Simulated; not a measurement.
# Cost against accuracy in the optics of LaSb, part 2 of 2

Settings are changed, step by step, from a base run on LaSb.

DFT, PBE, plane-wave PAW, default files, scalar-relativistic, independent-particle optical response without local fields.

So far. Step 3 (Denser mesh, 15×15×15): The conductivity's main peak above 1 eV stays at 20.2 eV, the Drude plasma energy along the first axis stays at 1.72 eV and the centre of weight of the strongest loss peak stays at 22.6 eV, at about the same cost. Step 4 (Cutoff, 300 eV): The conductivity's main peak above 1 eV stays at 20.2 eV, the Drude plasma energy along the first axis goes from 1.72 to 1.73 eV and the centre of weight of the strongest loss peak stays at 22.6 eV, in 76 % of the base run's time.

### Step 6. Electronic temperature

Against step 2, at the same geometry, the smearing width changes.

Input file input.yaml:

```yaml
crystal:
  lattice:
    - [0.0, 3.245, 3.245]
    - [3.245, 0.0, 3.245]
    - [3.245, 3.245, 0.0]
  atoms:
    - { symbol: La, position: [0.0, 0.0, 0.0] }
    - { symbol: Sb, position: [0.5, 0.5, 0.5] }
kpoints:
  mp_grid: { grid: [8, 8, 8] }
scf:
  occupations: { method: fermi_dirac, width: 0.05 }
hamiltonian:
  xc: pbe
  pseudopotentials: { kind: paw }
output:
  optics:
    e_range: [0, 30]
    de: 0.05
    sigma: 0.2
    drude_damping: 0.1
    nscf_kmesh: { grid: [11, 11, 11] }
    bands: auto
```

Narrower smearing comes nearer the zero-temperature value but asks more of the mesh.

The run is started by

```sh
> dft run input.yaml --threads 2 --pin off --max-ram 5120MiB --backend cpu --events-out ev --progress --plain --runs-dir out
```

Numbers of over 12 decimals in the logs are rounded to 6 here.

Output:

```text
[...]
Crystal: 2 atoms, lattice volume = 68.340 Å³
Basis set: ecut = 420 eV, 1363 PW (Γ)
Bands: 17, of which v1, the nominal top of the filled ones, is band 13 counted from 1 (12 counted from 0)
[...]
k-points: 29 of 512
[...]
SCF 1 converged in 9 iterations: F = -12737.128128 eV  dr2 = 1.80e-12
[...]
SCF converged after 9 iterations
Free energy (F): -12737.128128 eV
[...]
Fermi energy:    9.600414 eV
[...]
(head of the table of spectra)
# intraband_term = drude
# n_periodic_directions = 3
[...]
# eps1_interband_at_0_completed(xx yy zz) = 35.776855 35.776855 35.776855
# k_sum = mesh_cells
# eps2_relative_error = 0.0003
# drude_weight_relative_error = 0.0086
# eps1_interband_at_0_relative_error = 0.0056
# f_sum_interband_n_eff(xx yy zz) = 23.574874 23.574874 23.574874
# f_sum_interband_n_eff_momentum_only(xx yy zz) = 15.766226 15.766226 15.766226
# fermi_ev = 9.677444
# fermi_mp_grid = 11 11 11
# fermi_mp_shift = 0 0 0
# occupation_method = fermi_dirac
# smearing_width_ev = 5e-2
# drude_damping_ev = 1e-1
[...]
# drude_plasma_energy_ev(xx yy zz) = 1.531531 1.531531 1.531531
# f_sum_intraband_n_eff(xx yy zz) = 0.116255 0.116255 0.116255
# f_sum_n_eff(xx yy zz) = 23.691129 23.691129 23.691129 of n_electrons = 26.000000
```

Run time: 92 s. Hardware: 2 threads of Intel Xeon 6975P-C (Granite Rapids), shared host; peak memory 1.3 GiB.

This step gave:

- Drude plasma energy, first axis: 1.532 eV
- bands summed: 65
- spectra valid up to: 32.43 eV
- program's estimate of the k-sum error in Im epsilon: 0.03 %
- electrons in the f-sum: 23.69

The Fermi-Dirac width of 0.05 eV acts as an electron temperature of 580 K in the carriers' term.

The Im ε has structure finer than the step of the table below, so its rows give means over 1 eV, whole bins alone (the curve runs from 0.3 to 30 eV). Peaks (eV: height): base run 3.2: 13.2, 4.7: 11.5, 20.2: 2.93; electronic temperature 3.2: 13.3, 4.7: 11.5, 20.2: 2.93.

The runs together. The Im ε by photon energy; means over each step:

```
photon energy (eV)  base run  electronic temperature
                 1      14.4                    15.0
                 2      11.2                    11.3
                 3      12.5                    12.5
                 4      9.63                    9.65
                 5      10.5                    10.5
                 6      5.94                    5.95
                 7      3.81                    3.81
                 8      1.34                    1.34
                 9      1.06                    1.06
                10      1.52                    1.52
                11      1.33                    1.34
                12     0.763                   0.762
                13     0.532                   0.533
                14     0.228                   0.228
                15     0.174                   0.173
                16     0.174                   0.174
                17     0.658                   0.660
                18      1.15                    1.15
                19      1.51                    1.51
                20      2.63                    2.63
                21      1.15                    1.15
                22     0.456                   0.457
                23     0.319                   0.319
                24     0.282                   0.282
                25     0.434                   0.434
                26     0.278                   0.278
                27     0.145                   0.145
                28     0.166                   0.166
                29     0.121                   0.121
```

The conductivity's main peak above 1 eV stays at 20.2 eV, the Drude plasma energy along the first axis goes from 1.72 to 1.53 eV and the centre of weight of the strongest loss peak stays at 22.6 eV, at about the same cost.

### Step 7. Line shape, Fermi-Dirac derivative

The broadening is typed; it stands in for lifetimes and for the finite mesh, and it sets peak heights.

Changes to input.yaml since step 6:

```diff
@@ -11,3 +11,3 @@
 scf:
-  occupations: { method: fermi_dirac, width: 0.05 }
+  occupations: { method: fermi_dirac, width: 0.1 }
 hamiltonian:
@@ -19,3 +19,4 @@
     de: 0.05
-    sigma: 0.2
+    sigma: 0.05
+    scheme: fermi_dirac
     drude_damping: 0.1
```

Output:

```text
[...]
Crystal: 2 atoms, lattice volume = 68.340 Å³
Basis set: ecut = 420 eV, 1363 PW (Γ)
Bands: 17, of which v1, the nominal top of the filled ones, is band 13 counted from 1 (12 counted from 0)
[...]
k-points: 29 of 512
[...]
SCF 1 converged in 9 iterations: F = -12737.131918 eV  dr2 = 1.25e-12
[...]
SCF converged after 9 iterations
Free energy (F): -12737.131918 eV
[...]
Fermi energy:    9.661851 eV
[...]
(head of the table of spectra)
# intraband_term = drude
# n_periodic_directions = 3
[...]
# eps1_interband_at_0_completed(xx yy zz) = 45.388662 45.388662 45.388662
# k_sum = mesh_cells
# eps2_relative_error = 0.0013
# drude_weight_relative_error = 0.0013
# eps1_interband_at_0_relative_error = 0.0037
# f_sum_interband_n_eff(xx yy zz) = 23.770607 23.770607 23.770607
# f_sum_interband_n_eff_momentum_only(xx yy zz) = 15.759167 15.759167 15.759167
# fermi_ev = 9.689398
# fermi_mp_grid = 11 11 11
# fermi_mp_shift = 0 0 0
# occupation_method = fermi_dirac
# smearing_width_ev = 1e-1
# drude_damping_ev = 1e-1
[...]
# drude_plasma_energy_ev(xx yy zz) = 1.715748 1.715748 1.715748
# f_sum_intraband_n_eff(xx yy zz) = 0.145904 0.145904 0.145904
# f_sum_n_eff(xx yy zz) = 23.916511 23.916511 23.916511 of n_electrons = 26.000000
```

The job ended after 1.8 min (2 threads; peak memory 1.3 GiB).

This step gave:

```
main peak of the optical conductivity above 1 eV, first axis : 20.20 eV
centre of weight of the strongest loss peak in the window    : 22.56 eV
Drude plasma energy, first axis                              : 1.716 eV
bands summed                                                 : 66
spectra valid up to                                          : 32.91 eV
program's estimate of the k-sum error in Im epsilon          : 0.13 %
electrons in the f-sum                                       : 23.92
```

The Im ε has structure finer than the step of the table below, so its rows give means over 1 eV, whole bins alone (the curve runs from 0.3 to 30 eV). Peaks (eV: height): base run 3.2: 13.2, 4.7: 11.5, 20.2: 2.93; line shape, Fermi-Dirac derivative 3.2: 13.4, 4.7: 12.0, 6.2: 6.85, 20.2: 3.06.

The runs together. Table of Im ε by photon energy; means over each step:

```
photon energy (eV)  base run  line shape, Fermi-Dirac derivative
                 1      14.4                                14.5
                 2      11.2                                11.2
                 3      12.5                                12.5
                 4      9.63                                9.52
                 5      10.5                                10.7
                 6      5.94                                5.84
                 7      3.81                                3.84
                 8      1.34                                1.32
                 9      1.06                                1.04
                10      1.52                                1.54
                11      1.33                                1.34
                12     0.763                               0.756
                13     0.532                               0.532
                14     0.228                               0.225
                15     0.174                               0.175
                16     0.174                               0.170
                17     0.658                               0.659
                18      1.15                                1.15
                19      1.51                                1.50
                20      2.63                                2.67
                21      1.15                                1.13
                22     0.456                               0.448
                23     0.319                               0.319
                24     0.282                               0.277
                25     0.434                               0.440
                26     0.278                               0.279
                27     0.145                               0.143
                28     0.166                               0.167
                29     0.121                               0.120
```

The conductivity's main peak above 1 eV stays at 20.2 eV, the Drude plasma energy along the first axis stays at 1.72 eV and the centre of weight of the strongest loss peak stays at 22.6 eV, at about the same cost.

### Step 8. The ladder

Missteps, static runs and runs along another axis are left out of this table.

Times are for 2 threads of Intel Xeon 6975P-C (Granite Rapids), shared host. The runs compared:

```
no.                                 run  Drude plasma energy, first axis (eV)  main peak of the optical conductivity above 1 eV, first axis (eV)  centre of weight of the strongest loss peak in the window (eV)     time  memory (GiB)
  1                            spectrum                                 1.716                                                              20.23                                                           22.58  1.8 min           1.3
  2               denser mesh, 15×15×15                                 1.716                                                              20.23                                                           22.58     97 s           1.5
  3                      cutoff, 300 eV                                 1.734                                                              20.23                                                           22.58     82 s           1.2
  4              electronic temperature                                 1.532                                                              20.23                                                           22.58     92 s           1.3
  5  line shape, Fermi-Dirac derivative                                 1.716                                                              20.20                                                           22.56  1.8 min           1.3
```

### Step 9. Outcome

```json
{"main peak of the optical conductivity above 1 eV, first axis": "20.2 eV", "Drude plasma energy, first axis": "1.72 eV", "centre of weight of the strongest loss peak in the window, first axis": "22.6 eV"}
```

In words: The Drude plasma energy along the first axis, missteps apart, moves most in “electronic temperature” (-11 %) and “cutoff, 300 eV” (+1 %). It changes by under 1 % in “denser mesh, 15×15×15” and “line shape, Fermi-Dirac derivative”. Along x the bare Drude plasma energy is 1.7 eV; Re ε first rises through zero at 0.32 eV, far lower, because interband transitions screen the carriers. Im ε is 20 there, so the loss peak at that energy is weak. Across the runs of step 8 the Drude plasma energy, first axis runs from 1.53 eV (electronic temperature) to 1.73 eV (cutoff, 300 eV). In the base run ε includes the program's bounded estimate of what the bands above those summed add. The carriers' damping of 0.1 eV is typed, not computed; at 0.8 eV the carriers give 4 % of Im ε along the first axis; the rest comes from the sum over bands, which at low energy also holds close bands and the noise of the mesh. Spin-orbit coupling is left out although heavy atoms are present. The Fermi-Dirac width of 0.1 eV acts as an electron temperature of 1200 K in the carriers' term.

[Logs are printed without paths, hosts, clocks, repeated set-up lines and the standing remarks that a program may print on its own settings, such as how far it seeks lower states.]

[Hosts, paths, dates, database ids (printed as entryN), source tags and the programs' standing remarks are cut or masked in the printed files.]
